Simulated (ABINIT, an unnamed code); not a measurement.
# A GW chain in ABINIT: BiTeI (P3m1), part 3 of 3

How does a plane-wave GW calculation on BiTeI (P3m1) run from the first input to the gap?

ABINIT 10.8.3; LDA and many-body steps on it, plane waves. Known limits of the many-body steps: not at the basis limit; no spin-orbit coupling; coarse k mesh.

So far. Step 3 (Bands along the symmetry lines): The gap is 1.079 eV, −0.034 eV from the run before at this level. Step 4 (Empty states on the mesh, 3×3×2 mesh, 648 bands): On this mesh the gap is 1.113 eV.

### Step 5. Screening, 3×3×2 mesh, 590 bands, screening to 272.1 eV

The RPA dielectric matrix is built and inverted for each q.

This step: RPA screening on LDA, plane waves, norm-conserving pseudopotentials.

run.abi

```
acell 3*1.0 Angstrom
rprim 
  4.339000001720 -0.000000000399 0.000000000000
  -2.169500000514 3.757684228710 0.000000000000
  0.000000000000 0.000000000000 6.854000000000
ntypat 3
znucl 83 52 53
natom 3
typat 1 2 3
xred 
  -0.000000000000 -0.000000000000 0.921045105949
  0.666666666667 0.333333333333 0.674954292903
  0.333333333333 0.666666666667 0.223300591148
pp_dirpath "pseudos"
pseudos "Bi.upf, Te.upf, I.upf"
ecut 39
ngkpt 3 3 2
nshiftk 1
shiftk 0 0 0
kptopt 1
chksymbreak 0
istwfk *1
occopt 1
irdwfk 1
optdriver 3
nband 590
ecuteps 10
inclvkb 2
awtr 1
symchi 1
indata_prefix "in"
outdata_prefix "out"
tmpdata_prefix "tmp"
```

Started as:

```sh
> OMP_NUM_THREADS=1 mpirun -n 8 abinit run.abi > log
```

Numbers of over 12 decimals in the logs are rounded to 6 here.

The program printed:

```text
.Version 10.8.3 of ABINIT. v10.8.2 released Aug 2026.

 Symmetries : space group P3 m 1 (#156); Bravais hP (primitive hexag.)
[... echo of the input left out ...]
== DATASET  1 ==================================================================
-   mpi_nproc: 8, omp_nthreads: 1 (-1 if OMP is not activated)

--- !DatasetInfo
iteration_state: {dtset: 1, }
dimensions: {natom: 3, nkpt: 6, mband: 590, nsppol: 1, nspinor: 1, nspden: 1, mpw: 8832, }
cutoff_energies: {ecut:  39.0, pawecutdg:  -1.0, }
electrons: {nelect:   6.40000000E+01, charge:   0.00000000E+00, occopt:   1.00000000E+00, tsmear:   1.00000000E-02, }

 SCREENING: Calculation of the susceptibility and dielectric matrices

 Based on a program developped by R.W. Godby, V. Olevano, G. Onida, and L. Reining.
 Incorporated in ABINIT by V. Olevano, G.-M. Rignanese, and M. Torrent.
.Using double precision arithmetic ; gwpc =  8

[... cell and pseudopotentials left out ...]
--------------------------------------------------------------------------------

 ==== K-mesh for the wavefunctions ====
 Number of points in the irreducible wedge :     6
[... list of points left out ...]
 Together with  6 symmetry operations and time-reversal symmetry
 yields    18 points in the full Brillouin Zone.

 ==== Q-mesh for the screening function ====
 Number of points in the irreducible wedge :     6
[... list of points left out ...]
 Together with  6 symmetry operations and time-reversal symmetry
 yields    18 points in the full Brillouin Zone.

 setmesh: FFT mesh size selected  =    32x   32x   60
          total number of points  =        61440

 vcoul_init : cutoff-mode = AUXILIARY_FUNCTION
 q-points for optical limit:   1
     1)      0.000010    0.000020    0.000030

- screening: taking advantage of time-reversal symmetry
- Maximum band index for partially occupied states nbvw = 32
- Remaining bands to be divided among processors   nbcw = 558
- Number of bands treated by each node ~69

 Number of electrons calculated from density =   64.0000; Expected =   64.0000
 average of density, n =  0.084865
 r_s =    1.4117
 omega_plasma =   28.1009 [eV]

 calculating chi0 at frequencies [eV] :
  1    0.000000E+00    0.000000E+00
  2    0.000000E+00    2.810090E+01

--------------------------------------------------------------------------------
  q-point number  1        q = ( 0.000000, 0.000000, 0.000000) [r.l.u.]
--------------------------------------------------------------------------------
[... chi0 elements left out ...]
 For q-point:  0.000010 0.000020 0.000030
  dielectric constant =  15.6840
  dielectric constant without local fields =  18.9137

  Average fulfillment of the sum rule on Im[epsilon] for q-point    1 :    102.89  [%]
[... wings left out ...]
  q-point number  2        q = ( 0.333333, 0.000000, 0.000000) [r.l.u.]
--------------------------------------------------------------------------------
[... chi0 elements left out ...]
  Average fulfillment of the sum rule on Im[epsilon] for q-point    2 :    106.84  [%]

 [... 4 further q-points ...]
```

This step gave:

| Quantity | Value |
| --- | --- |
| ε∞ with local fields, on this mesh, along the program's q direction | 15.68 |
| the same without local fields | 18.91 |
| plasma frequency | 28.10 eV |
| plane waves in the screening matrix | 1117 |

Local fields lower ε∞ by 17 %. On a Γ-centred mesh this coarse the value itself is usually too large, while a short band sum pulls it down.

### Step 6. Self-energy, 3×3×2 mesh, 590 bands, screening to 272.1 eV

The self-energy is evaluated for the states that the input lists, and the levels follow from it, in one-shot runs by the linearised quasiparticle equation.

This step: G0W0 on LDA, plane waves, norm-conserving pseudopotentials.

run.abi: that of step 5 with these lines changed.

```diff
@@ -24,8 +24,17 @@
 irdwfk 1
-optdriver 3
+optdriver 4
 nband 590
+gwcalctyp 0
+ecutsigx 39
+symsigma 1
+nkptgw 2
+kptgw 
+  0.0000000000 0.0000000000 0.5000000000
+  0.0000000000 0.0000000000 0.0000000000
+bdgw 
+  30 35
+  30 35
 ecuteps 10
-inclvkb 2
-awtr 1
-symchi 1
+irdscr 1
+ppmodel 1
 indata_prefix "in"
```

The program printed:

```text
.Version 10.8.3 of ABINIT. v10.8.2 released Aug 2026.

 Symmetries : space group P3 m 1 (#156); Bravais hP (primitive hexag.)
[... echo of the input left out ...]
== DATASET  1 ==================================================================
-   mpi_nproc: 8, omp_nthreads: 1 (-1 if OMP is not activated)

--- !DatasetInfo
iteration_state: {dtset: 1, }
dimensions: {natom: 3, nkpt: 6, mband: 590, nsppol: 1, nspinor: 1, nspden: 1, mpw: 8832, }
cutoff_energies: {ecut:  39.0, pawecutdg:  -1.0, }
electrons: {nelect:   6.40000000E+01, charge:   0.00000000E+00, occopt:   1.00000000E+00, tsmear:   1.00000000E-02, }

 SIGMA: Calculation of the GW corrections

 Based on a program developped by R.W. Godby, V. Olevano, G. Onida, and L. Reining.
 Incorporated in ABINIT by V. Olevano, G.-M. Rignanese, and M. Torrent.
.Using double precision arithmetic ; gwpc =  8

[... cell and pseudopotentials left out ...]
--------------------------------------------------------------------------------

 ==== K-mesh for the wavefunctions ====
 Number of points in the irreducible wedge :     6
[... list of points left out ...]
 Together with  6 symmetry operations and time-reversal symmetry
 yields    18 points in the full Brillouin Zone.

 ==== Q-mesh for screening function ====
 Number of points in the irreducible wedge :     6
[... list of points left out ...]
 Together with  6 symmetry operations and time-reversal symmetry
 yields    18 points in the full Brillouin Zone.

 vcoul_init : cutoff-mode = AUXILIARY_FUNCTION
 q-points for optical limit:   1
     1)      0.000010    0.000020    0.000030
 setmesh: FFT mesh size selected  =    40x   40x   75
          total number of points  =       120000

 Number of electrons calculated from density =   64.0000; Expected =   64.0000
 average of density, n =  0.084865
 r_s =    1.4117
 omega_plasma =   28.1009 [eV]

 === KS Band Gaps ===
  >>>> For spin  1
   Minimum direct gap =   1.1126 [eV], located at k-point      :   0.0000  0.0000  0.5000
   Fundamental gap    =   1.1126 [eV], Top of valence bands at :   0.0000  0.0000  0.5000
                                       Bottom of conduction at :   0.0000  0.0000  0.5000
 SIGMA fundamental parameters:
 PLASMON POLE MODEL  1
 number of plane-waves for SigmaX                 8785
 number of plane-waves for SigmaC and W           1117
 number of plane-waves for wavefunctions          8785
 number of bands                                   590
 number of independent spin polarizations            1
 number of spinorial components                      1
 number of k-points in IBZ                           6
 number of q-points in IBZ                           6
 number of symmetry operations                       6
 number of k-points in BZ                           18
 number of q-points in BZ                           18
 number of frequencies for dSigma/dE                 9
 frequency step for dSigma/dE [eV]                0.25
 number of omega for Sigma on real axis              0
 max omega for Sigma on real axis  [eV]           0.00
 zcut for avoiding poles [eV]                     0.10

 EPSILON^-1 parameters (SCR file):
 dimension of the eps^-1 matrix on file           1117
 dimension of the eps^-1 matrix used              1117
 number of plane-waves for wavefunctions          8785
 number of bands                                   590
 number of q-points in IBZ                           6
 number of frequencies                               2
 number of real frequencies                          1
 number of imag frequencies                          1

 matrix elements of self-energy operator (all in [eV])

 Perturbative Calculation

--- !SelfEnergy_ee
iteration_state: {dtset: 1, }
kpoint     : [   0.000,    0.000,    0.500, ]
spin       : 1
KS_gap     :    1.113
QP_gap     :    1.616
Delta_QP_KS:    0.503
data: !SigmaeeData |
     Band     E0 <VxcDFT>   SigX SigC(E0)      Z dSigC/dE  Sig(E)    E-E0       E
       30   4.036 -13.201 -15.295   1.249   0.788  -0.269 -13.867  -0.666   3.369
       31   4.036 -13.201 -15.295   1.249   0.788  -0.269 -13.867  -0.666   3.369
       32   4.650 -13.117 -14.061   0.499   0.793  -0.261 -13.470  -0.353   4.297
       33   5.763 -11.988  -8.336  -3.465   0.803  -0.245 -11.838   0.150   5.913
       34   6.473 -12.278  -8.579  -3.444   0.798  -0.253 -12.074   0.204   6.677
       35   6.473 -12.278  -8.579  -3.444   0.798  -0.253 -12.074   0.204   6.677

--- !SelfEnergy_ee
iteration_state: {dtset: 1, }
kpoint     : [   0.000,    0.000,    0.000, ]
spin       : 1
KS_gap     :    2.320
QP_gap     :    2.795
Delta_QP_KS:    0.475
data: !SigmaeeData |
     Band     E0 <VxcDFT>   SigX SigC(E0)      Z dSigC/dE  Sig(E)    E-E0       E
       30   3.813 -13.053 -15.018   1.223   0.787  -0.271 -13.637  -0.584   3.228
       31   3.813 -13.053 -15.018   1.223   0.787  -0.271 -13.637  -0.584   3.228
       32   3.891 -12.816 -14.116   0.837   0.790  -0.266 -13.182  -0.365   3.526
       33   6.211 -11.991  -8.406  -3.448   0.798  -0.253 -11.882   0.109   6.321
       34   6.761 -12.608  -8.877  -3.503   0.796  -0.256 -12.426   0.182   6.943
       35   6.761 -12.608  -8.877  -3.503   0.796  -0.256 -12.426   0.182   6.943

== END DATASET(S) ==============================================================
================================================================================

 -outvars: echo values of variables after computation  --------
           etotal      0.0000000000E+00
            nband         590
             nkpt           6
          spgroup         156
 [... the other variables as echoed above ...]

 Calculation completed.
```

Numbers from this step:

| Item | Value |
| --- | --- |
| G0W0 gap on the points computed | 1.616 eV |
| starting gap on the mesh | 1.113 eV |
| k of the valence top | 0, 0, 0.5 |
| k of the conduction bottom | 0, 0, 0.5 |
| Z at the valence top | 0.793 |
| Z at the conduction bottom | 0.803 |
| least direct G0W0 gap on the computed points | 1.616 eV |

The gap on the mesh goes from 1.11 eV to 1.62 eV, a correction of +0.50 eV.

Limits: finite bands, cutoff and mesh; no spin-orbit coupling; coarse k mesh. v1 is the top filled band, c1 the lowest empty one. The levels before and after the correction (eV, zero at the valence-band top of each column):

```
           conduction bottom  valence top
Kohn-Sham               1.11         0.00
     G0W0               1.62         0.00
```

```
                     level  energy (eV)
Kohn-Sham  (0 0 0.5) v3-v2       -0.614
Kohn-Sham     (0 0 0.5) v1        0.000
Kohn-Sham     (0 0 0.5) c1        1.113
Kohn-Sham  (0 0 0.5) c2-c3        1.823
     G0W0  (0 0 0.5) v3-v2       -0.928
     G0W0     (0 0 0.5) v1        0.000
     G0W0     (0 0 0.5) c1        1.616
     G0W0  (0 0 0.5) c2-c3        2.380
```

### Step 8. What came out

```json
{
 "LDA gap": "1.08 eV, indirect (only 34 meV under the direct gap)",
 "G0W0 gap on the mesh": "1.62 eV",
 "G0W0 gap over the zone (rigid shift)": "1.58 eV",
 "GW settings": "3×3×2 mesh, 590 bands, screening to 272.1 eV, Godby-Needs plasmon pole",
 "known limits": "not at the basis limit; no spin-orbit coupling; coarse k mesh"
}
```

What this shows: G0W0 moves the gap on the mesh from 1.11 eV to 1.62 eV (+0.50 eV), with Z of 0.79 and 0.80 at the edges. The mesh misses the band edges by 0.03 eV in all; a rigid shift gives 1.58 eV for the zone. Local fields lower the RPA ε∞ on this mesh from 18.91 to 15.68; a Γ-centred mesh this coarse tends to raise both, most where the direct gap is narrow, while a short band sum lowers them. Only 2 of the mesh's irreducible points were corrected, so a valley elsewhere could overtake. The dearest step here is «screening». Against experiment, by G0W0@LDA: the gap of 1.58 eV lies +1.20 eV from the measured 0.38 eV (kind not stated, quoted 2013). The calculation has static nuclei and no excitons; a measured gap holds zero-point and thermal motion, which mostly lowers it. A miss this large is more than these effects usually give: tightly bound excitons can cover part of it, absorption edges can read low, one-shot GW can overshoot, and the runs shown don't tell these apart. Bands and cutoff are finite, so the gap is not at the basis limit. The miss can reach some tenths of an eV and take either sign; the mesh is an error of its own. In the G0W0 run levels were corrected at 2 k points alone, so a gap called «on the mesh» is the least over those, and an edge elsewhere would be missed. The 3×3×2 mesh is coarse for this cell, which bears on the long-range parts of exchange and screening. Where an edge is built on 6p states of lead, bismuth or thallium, scalar-relativistic gaps usually stand too wide, by a few tenths to over one eV. The many-body steps are scalar-relativistic: spin-orbit coupling is not in them.

[Paths, hosts, dates, memory and timing lines, banners, echoed tables and standing remarks are left out of the program output.]

[Logs are printed without paths, hosts, clocks, repeated set-up lines and the standing remarks that a program may print on its own settings, such as how far it seeks lower states.]

[Runs of the session that timed out or met a known fault of the program may be left out.]

[Hosts, paths, dates, database ids (printed as entryN), source tags and the programs' standing remarks are cut or masked in the printed files.]

[G0W0 gaps are taken among the corrected bands and points alone; a level outside them can change the order at an edge.]

[Where the unnamed code stands beside ABINIT at settings called matched, ABINIT's density can come from a denser mesh and the files from another edition; pairs whose starting gaps differed by over 0.03 eV were left out, so agreement reads better than it is.]
